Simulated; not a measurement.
## ESR parameters of Ba2YRuO6

Aim: the g tensor that the resonance of Ba2YRuO6 should show and the anisotropy of its spins, with the hyperfine coupling at the magnetic ion.

Calculated with an electronic-structure code; DFT, PBE+U, plane-wave PAW, PAW set soft_2, collinear spin, scalar-relativistic.

## Step 1: The structure

It takes space group Fm-3m (No. 225, cubic). The conventional cell has a = 8.339 Å, b = 8.339 Å, c = 8.339 Å, α = 90.00°, β = 90.00°, γ = 90.00°. Nearest to Ba lie 12 O at 2.95 Å. Ru has 6 O at 1.95 Å nearest. Nearest to Y lie 6 O at 2.22 Å. Nearest to O lie 1 Ru at 1.95 Å and 1 Y at 2.22 Å and 4 Ba at 2.95 Å. Farther neighbours and most contacts between anions are not listed.

The structure is an entry of the Crystallography Open Database.

The primitive cell that is run holds one Ru ion, whose images are parallel to it.

## Step 2: Ground state and spin-orbit pass

One collinear run gives the spin density, also at the nuclei; a second pass then couples the two spin channels by spin-orbit coupling for several directions of the moment, which gives orbital moments and direction energies. U = 3 eV on Ru is meant to offset the tendency of semilocal functionals to spread the spin.

The input, input.yaml:

```yaml
crystal:
  lattice:
    - [0.0, 4.1695, 4.1695]
    - [4.1695, 0.0, 4.1695]
    - [4.1695, 4.1695, 0.0]
  atoms:
    - { symbol: Ba, position: [0.75, 0.75, 0.75] }
    - { symbol: Ba, position: [0.25, 0.25, 0.25] }
    - { symbol: Ru, position: [0.5, 0.5, 0.5], spin: 3.0 }
    - { symbol: "Y", position: [0.0, 0.0, 0.0] }
    - { symbol: O, position: [0.7343, 0.7343, 0.2657] }
    - { symbol: O, position: [0.2657, 0.2657, 0.7343] }
    - { symbol: O, position: [0.7343, 0.2657, 0.7343] }
    - { symbol: O, position: [0.2657, 0.7343, 0.7343] }
    - { symbol: O, position: [0.2657, 0.7343, 0.2657] }
    - { symbol: O, position: [0.7343, 0.2657, 0.2657] }
magnetization:
  spin_polarized: true
kpoints:
  mp_grid: { grid: [4, 4, 4] }
scf:
  lower_state_search: "off"
  occupations: { method: fermi_dirac, width: 0.01 }
hamiltonian:
  xc: pbe
  hubbard: [{ species: Ru, l: d, u_eff: 3 }]
output:
  efg:
    contact_densities: true
    quadrupole_moments_barn: { Ba: 0.236, Ru: 0.079, O: -0.02558 }
  forces: true
  eigenstates:
    nscf_kmesh: { grid: [4, 4, 4] }
    top_band: c71
    magnetocrystalline_anisotropy:
      directions:
# [... lines on directions and stored grids left out ...]
```

Command:

```sh
$ dft run input.yaml --threads 2 --pin off --max-ram 5120MiB --backend cpu --events-out ev --progress --plain --runs-dir out
```

Numbers of over 12 decimals in the logs are rounded to 6 here.

The program printed:

```text
[...]
Y, Ru, Ba: output.efg is read without spin–orbit coupling, which moves field gradients at and beside such atoms by some per cent and up to a factor of two; PAW files take it under magnetization.noncollinear and magnetization.spin_orbit
Engine: dft, x86_64-unknown-linux-gnu
Pseudopotentials: kind: paw
Pseudopotential: Ba, paw, valence charge 10, recommended cutoff 420 eV (normal), Ba.paw
Pseudopotential: Ru, paw, valence charge 16, recommended cutoff 420 eV (normal), Ru.paw
Pseudopotential: Y, paw, valence charge 11, recommended cutoff 420 eV (normal), Y.paw
Pseudopotential: O, paw, valence charge 6, recommended cutoff 420 eV (normal), O.paw
Functional definition: PBE
  parameter kappa = 0.804
  parameter beta = 0.066725
  exchange = pbe_x(kappa = kappa, mu = beta*pi^2/3)
  correlation = pbe_c(beta = beta)
Crystal: 10 atoms, lattice volume = 144.971 Å³
Basis set: ecut = 420 eV, 2741 PW (Γ), exchange–correlation on 80×80×80 points (8 copies of the dense FFT grid, shifted against one another)
Bands: 53, of which v1, the nominal top of the filled ones, is band 42 counted from 1 (41 counted from 0)
Symmetry: 48 space group operations
Space group: Fm-3m (ITA 225), of the structure as read, at distance tolerance 5.3e-5 Å
Magnetic group: BNS 225.116 (UNI 1618), of the structure as read, at distance tolerance 5.3e-5 Å
k-points: 8 of 64
Non-local potential: Ba, projectors of the file, l = 0: 3, l = 1: 2, l = 2: 2, l = 3: 2
Non-local potential: Ru, projectors of the file, l = 0: 3, l = 1: 2, l = 2: 2, l = 3: 1
Non-local potential: Y, projectors of the file, l = 0: 3, l = 1: 2, l = 2: 2, l = 3: 1
Non-local potential: O, projectors of the file, l = 0: 2, l = 1: 2, l = 2: 1
PAW form: soft (Blöchl's): semilocal exchange-correlation on the pseudo side does not see the compensation charge
PAW one-centre angular grid: Ba, 194 points (default); XC on 64 Gauss nodes
PAW one-centre angular grid: Ru, 590 points (default); XC on 64 Gauss nodes
PAW one-centre angular grid: Y, 590 points (default); XC on 64 Gauss nodes
PAW one-centre angular grid: O, 110 points (default); XC on 64 Gauss nodes
Initial density: superposition of atomic densities (chi_scale 0.1, normalization cell, long waves kept (reshape's long-wave potential 0.01 eV rms))
Starting moments: Σ|m| = 3 μB on 1 of 10 sites
Initial wavefunctions: pseudopotential atomic-orbital guess
Functional: x = pbe(κ = 0.804, μ = 0.219515), c = pbe(β = 0.066725)
SCF iter   1: F=—  HF=-25046.797410 eV  |F-HF|=—  |Δ(HF+E_count)|=         —  Δρ=6.74e-2 (↑6.74e-2 ↓5.15e-2)  dr2=5.17e1  dr2_m=2.95e-1  M=2.721 μB ∫|m|=2.983 μB  β_m=0.30  ethr=3.10e-3  ⟨swp⟩=9.8  Hψ=3943  notcnv=0  defer=1
preconditioner: auto → Resta (q_TF=auto, 2.486 Å⁻¹)  ε∞=5.2  [insulator: Δε(μ)=0.038 eV  Ē_g=11.988 eV  σ=0.010 eV  W_gap=0.74  n_scr=26 (ndim 8)  ℏωp=24.5 eV  f_vac=0.000  D(μ)=2.86/eV (n_scr^D=14)  ε∞_Penn≈5.2]
spin=Collinear: Resta preconditioning applied to the charge; magnetization (m = ρ↑ − ρ↓) channel mixes plain (no charge-response kernel on spin).
SCF iter   2: F=—  HF=-25039.474703 eV  |F-HF|=—  |Δ(HF+E_count)|=    7.32e0  Δρ=3.01e-2 (↑3.01e-2 ↓2.63e-2)  dr2=9.01e0  dr2_m=2.19e-1  M=3.000 μB ∫|m|=3.258 μB  β_m=0.30  ethr=3.10e-3  ⟨swp⟩=4.0  Hψ=2005  notcnv=0  defer=70
SCF iter   3: F=—  HF=-25038.026440 eV  |F-HF|=—  |Δ(HF+E_count)|=    1.45e0  Δρ=1.88e-2 (↑1.88e-2 ↓1.43e-2)  dr2=8.51e-1  dr2_m=1.32e-1  M=3.000 μB ∫|m|=3.213 μB  β_m=0.30  ethr=3.10e-3  ⟨swp⟩=4.1  Hψ=1965  notcnv=0  defer=86
SCF iter   4: F=—  HF=-25038.039423 eV  |F-HF|=—  |Δ(HF+E_count)|=   1.30e-2  Δρ=1.35e-2 (↑1.35e-2 ↓8.00e-3)  dr2=4.31e-1  dr2_m=7.26e-2  M=3.000 μB ∫|m|=3.188 μB  β_m=0.30  ethr=1.03e-3  ⟨swp⟩=3.5  Hψ=1784  notcnv=0  defer=85
Mixer restart at iter 4: flushing history
spin-set hold released at iteration 4 (the charge has settled, or the pull on large starting moments outlasts its swing): the magnetisation degrees of freedom join the quasi-Newton model from the next iteration; the mixer history was flushed
SCF iter   5: F=—  HF=-25038.031989 eV  |F-HF|=—  |Δ(HF+E_count)|=   7.43e-3  Δρ=7.53e-3 (↑7.53e-3 ↓5.40e-3)  dr2=3.99e-2  dr2_m=4.85e-2  M=3.000 μB ∫|m|=3.165 μB  β_m=0.39  ethr=5.19e-4  ⟨swp⟩=2.6  Hψ=1188  notcnv=0  defer=85
SCF iter   6: F=—  HF=-25038.089863 eV  |F-HF|=—  |Δ(HF+E_count)|=   5.79e-2  Δρ=4.73e-3 (↑4.73e-3 ↓4.20e-3)  dr2=1.46e-2  dr2_m=2.34e-2  M=3.000 μB ∫|m|=3.142 μB  β_m=0.59  ethr=4.80e-5  ⟨swp⟩=3.1  Hψ=1699  notcnv=0  defer=88
SCF iter   7: F=—  HF=-25038.135214 eV  |F-HF|=—  |Δ(HF+E_count)|=   4.54e-2  Δρ=1.42e-3 (↑1.42e-3 ↓1.38e-3)  dr2=1.01e-3  dr2_m=2.36e-3  M=3.000 μB ∫|m|=3.108 μB  β_m=0.85  ethr=1.76e-5  ⟨swp⟩=3.6  Hψ=1672  notcnv=0  defer=89
SCF iter   8: F=—  HF=-25038.137998 eV  |F-HF|=—  |Δ(HF+E_count)|=   2.78e-3  Δρ=3.49e-4 (↑2.91e-4 ↓3.49e-4)  dr2=3.88e-4  dr2_m=1.57e-5  M=3.000 μB ∫|m|=3.097 μB  β_m=0.75  ethr=1.22e-6  ⟨swp⟩=2.6  Hψ=1607  notcnv=0  defer=91
SCF iter   9: F=—  HF=-25038.137907 eV  |F-HF|=—  |Δ(HF+E_count)|=   9.01e-5  Δρ=5.02e-5 (↑5.02e-5 ↓4.11e-5)  dr2=1.26e-5  dr2_m=1.31e-6  M=3.000 μB ∫|m|=3.096 μB  β_m=0.88  ethr=4.67e-7  ⟨swp⟩=2.2  Hψ=1387  notcnv=0  defer=91
SCF iter  10: F=—  HF=-25038.137909 eV  |F-HF|=—  |Δ(HF+E_count)|=   1.17e-6  Δρ=1.79e-5 (↑1.39e-5 ↓1.79e-5)  dr2=1.63e-6  dr2_m=9.94e-8  M=3.000 μB ∫|m|=3.096 μB  β_m=0.94  ethr=1.52e-8  ⟨swp⟩=2.0  Hψ=1427  notcnv=0  defer=91
SCF iter  11: F=-25038.137909 eV  HF=-25038.137909 eV  |F-HF|=1.90e-8  |Δ(HF+E_count)|=   1.51e-7  Δρ=2.51e-6 (↑2.09e-6 ↓2.51e-6)  dr2=3.49e-8  dr2_m=1.05e-9  M=3.000 μB ∫|m|=3.096 μB  ethr=1.20e-10  ⟨swp⟩=17.2  Hψ=7284  notcnv=0
the search or the solves at the SCF's close seem to have found levels that the self-consistency loop had missed (the run counts 1). By its estimate they hold under 1e-12 electrons; where the run keeps them, the occupations were computed again with them
SCF 1 converged in 11 iterations: F = -25038.137909 eV  dr2 = 3.49e-8
  greatest PAW one-centre occupation: 0.999 electrons in one spin orbital (limit 2), on the Ru atom at site 2 (counted from 0), in its partial waves of l = 0
NSCF: frozen V_eff on 8 k-points
Magnetocrystalline anisotropy: 0 of 8 k-points coupled
Magnetocrystalline anisotropy: 8 of 8 k-points coupled
WARN: output.eigenstates.magnetocrystalline_anisotropy: its error can be most of it. The directions' energies differ by 1.18e-6 eV, and taking the induced magnetisation to first order in the spin–orbit coupling leaves an estimated error of 6.42e-6 eV. Compare self-consistent runs with magnetization.spin_orbit
SCF converged after 11 iterations
Magnetization: 3.0000 μB (43.0000 up, 40.0000 down)
Absolute magnetization: 3.1033 μB (∫|ρ↑−ρ↓|, with the PAW one-centre terms)
Spin contamination: 0.0106 ħ² per cell (⟨S²⟩ above its minimum at these occupations)
Per-site moments (μB) at R_I (Å): [(0.013407, 1.217365), (0.013407, 1.217365), (1.563676, 0.805954), (0.0029748, 0.91396482375), (0.107293, 0.805954), (0.107293, 0.805954), (0.107293, 0.805954), (0.107293, 0.805954), (0.107293, 0.805954), (0.107293, 0.805954)]
Free energy (F): -25038.137909 eV
Harris-Foulkes:  -25038.137909 eV  (|F-HF|=1.90e-8)
Internal energy: -25038.137909 eV  (E = F + TS)
E sigma→0 (E₀):  -25038.137909 eV
Fermi energy:    10.802779 eV
[...]
--- Forces (eV/Å), atoms counted from 1 ---
  atom   1  Ba    -0.00000000    -0.00000000     0.00000000
  atom   2  Ba     0.00000000    -0.00000000     0.00000000
  atom   3  Ru     0.00000000     0.00000000     0.00000000
  atom   4  Y     -0.00000000     0.00000000    -0.00000000
  atom   5  O      0.00000000     0.00000000     0.25336971
  atom   6  O     -0.00000000     0.00000000    -0.25336971
  atom   7  O     -0.00000000     0.25336971     0.00000000
  atom   8  O      0.25336971     0.00000000    -0.00000000
  atom   9  O      0.00000000    -0.25336971     0.00000000
  atom  10  O     -0.25336971    -0.00000000     0.00000000
  max |Σ_I F_I| component: 2.17e-18 eV/Å
--- PAW observables at the nuclei: V_zz in 10²¹ V/m², potentials from the cell's mean, atoms counted from 1 ---
  atom   1  Ba V_zz =    -0.000000   η = 0.0000   by run symmetry: forbidden   C_q = -0.0000 MHz
            electrostatic potential = -9626.916155 V   contact ρ = 2065456.467893 e/Å³   contact ρ_s (e/Å³): all electrons +1.017915, valence +0.987372
  atom   2  Ba V_zz =    -0.000000   η = 0.0000   by run symmetry: forbidden   C_q = -0.0000 MHz
            electrostatic potential = -9626.916155 V   contact ρ = 2065456.467893 e/Å³   contact ρ_s (e/Å³): all electrons +1.017915, valence +0.987372
  atom   3  Ru V_zz =    +0.000000   η = 0.0000   by run symmetry: forbidden   C_q = +0.0000 MHz
            electrostatic potential = -6791.198277 V   contact ρ = 719501.664632 e/Å³   contact ρ_s (e/Å³): all electrons -4.783716, valence +6.407089
  atom   4  Y  V_zz =    -0.000000   η = 0.0000   by run symmetry: forbidden
            electrostatic potential = -5719.129014 V   contact ρ = 443892.332033 e/Å³   contact ρ_s (e/Å³): all electrons -0.519533, valence -0.521508
[...]
atom   9  O  V_zz =    +5.152427   η = 0.0000   by run symmetry: allowed   C_q = -3.1869 MHz
            electrostatic potential = -627.942924 V   contact ρ = 2157.552748 e/Å³   contact ρ_s (e/Å³): all electrons +0.045612, valence +0.212035
  atom  10  O  V_zz =    +5.152427   η = 0.0000   by run symmetry: allowed   C_q = -3.1869 MHz
            electrostatic potential = -627.942924 V   contact ρ = 2157.552748 e/Å³   contact ρ_s (e/Å³): all electrons +0.045612, valence +0.212035
--- Band table (eV; the first three rows and the last of 16) ---
[...]
Occupation matrices written to <dir>
```

Elapsed: 1.7 min, on 2 threads of Intel Xeon Platinum 8488C (Sapphire Rapids), shared host; peak memory 0.73 GiB.

The cell carries 3.00 μB, S = 3/2 on each ion. Ru (atom 3) has 6 O at 1.95 Å round it and 1.56 μB in its sphere.

Energies and orbital moments by direction:

```
direction  energy (meV)  orbital moment (μB)  on atom 3 (μB)
  [1 0 0]        0.0000               0.0098         -0.0103
  [0 1 0]        0.0000               0.0098         -0.0103
  [0 0 1]        0.0000               0.0098         -0.0103
  [1 1 0]        0.0009               0.0098         -0.0104
  [1 0 1]        0.0009               0.0098         -0.0104
  [0 1 1]        0.0009               0.0098         -0.0104
  [1 1 1]        0.0012               0.0098         -0.0105
```

With g(n) = 2.0023 + L(n)/S, L and S summed over the cell's ions (S = 3/2), fitted to a symmetric tensor and averaged over the point group, the principal values are:

g = 2.0088, isotropic.

The direction energies per ion, fitted to a tensor and divided by S(S − 1/2), give D = 0.

Contact couplings, A_iso = (4μ₀/3h) μB g_N μN ρ_s(0)/2S, with the ion's S:

```
atom  nucleus  atoms with this value  A_iso (MHz)
   3     ⁹⁹Ru                      1         48.4
   1    ¹³⁷Ba                      2         25.1
   4      ⁸⁹Y                      1          5.6
   5      ¹⁷O                      6         -1.4
```

The ion's own value rests on core polarisation and comes out too small in this program at this level.

## Step 3: Cost against result

No level is known beforehand to be right for these quantities, so the functional, U, numerical settings and the datasets are varied. All functionals run on PAW datasets made for PBE. Left out: LDA, where the moment isn't a whole number.

Times are on 2 threads of Intel Xeon Platinum 8488C (Sapphire Rapids), shared host.

```
                         run   mesh     time  moment (μB)      g₁      g₂      g₃  D (MHz)  A_iso ⁹⁹Ru (MHz)  A_iso ¹³⁷Ba (MHz)
               PBE+U Ru 3 eV  4×4×4  1.7 min         3.00  2.0088  2.0088  2.0088        0              48.4               25.1
                         PBE  4×4×4  1.7 min         3.00  1.9964  1.9964  1.9964        0              46.9               26.9
PBE+U Ru 3 eV, cutoff 750 eV  4×4×4  2.2 min         3.00  2.0088  2.0088  2.0088        0              48.2               25.1
            PBEsol+U Ru 3 eV  4×4×4  2.4 min         3.00  2.0080  2.0080  2.0080        0              43.2               26.2
 PBE+U Ru 3 eV, JTH datasets  4×4×4  1.8 min         3.00  2.0035  2.0035  2.0035        0              52.2               25.8
```

## Step 4: Summary of results

```
spin                : S = 3/2 on Ru, 6 O at 1.95 Å
g                   : 2.0088 (isotropic)
D                   : 0
A_iso on Ru, atom 3 : 48.4 MHz (⁹⁹Ru)
A_iso on Ba, atom 1 : 25.1 MHz (¹³⁷Ba)
A_iso on Y, atom 4  : 5.6 MHz (⁸⁹Y)
A_iso on O, atom 5  : -1.4 MHz (¹⁷O), unsettled: -1.7 to -0.5 over the runs
```

As a paramagnet of local spins, Ba2YRuO6 has S = 3/2 on each ion and g = 2.0088 (isotropic), with D = 0 by symmetry (PBE+U Ru 3 eV); the run puts the contact coupling on Ru at 48 MHz. The mean g shift is -0.006 at U = 0 eV and +0.007 at U = 3 eV. The run with cutoff 750 eV moves g by less than 0.0001. Over the levels the principal g values move by up to 0.0124. Other datasets (JTH, at their own cutoff of 1800 eV) move it by 0.0053. The ion's own sphere gives a mean shift of -0.007 against +0.007 for the cell: the other atoms add a large share of the orbital moment. Orbital moments are counted in the atomic spheres alone. The contact coupling of a d ion comes from core polarisation, which the runs underestimate, at times by more than half, by the functional and perhaps by the program's treatment of the core; the orbital part of the hyperfine coupling isn't included. Contact couplings are scalar-relativistic, without spin-orbit terms, which matters on the heavy nuclei. The parallel pattern is a device, not a claim about the crystal's order. In it the couplings also hold the fields sent by neighbouring ions, which cancel in part in other patterns, so they aren't those of a dilute ion.

[Logs are printed without paths, hosts, clocks, repeated set-up lines and the standing remarks that a program may print on its own settings, such as how far it seeks lower states.]

[Hosts, paths, dates, database ids (printed as entryN), source tags and the programs' standing remarks are cut or masked in the printed files.]

[A later check with an all-electron program, on Mn²⁺ in one crystal, gave about the same coupling, so for Mn the shortfall against experiment is probably not the program's treatment of the core; other ions were not checked so.]
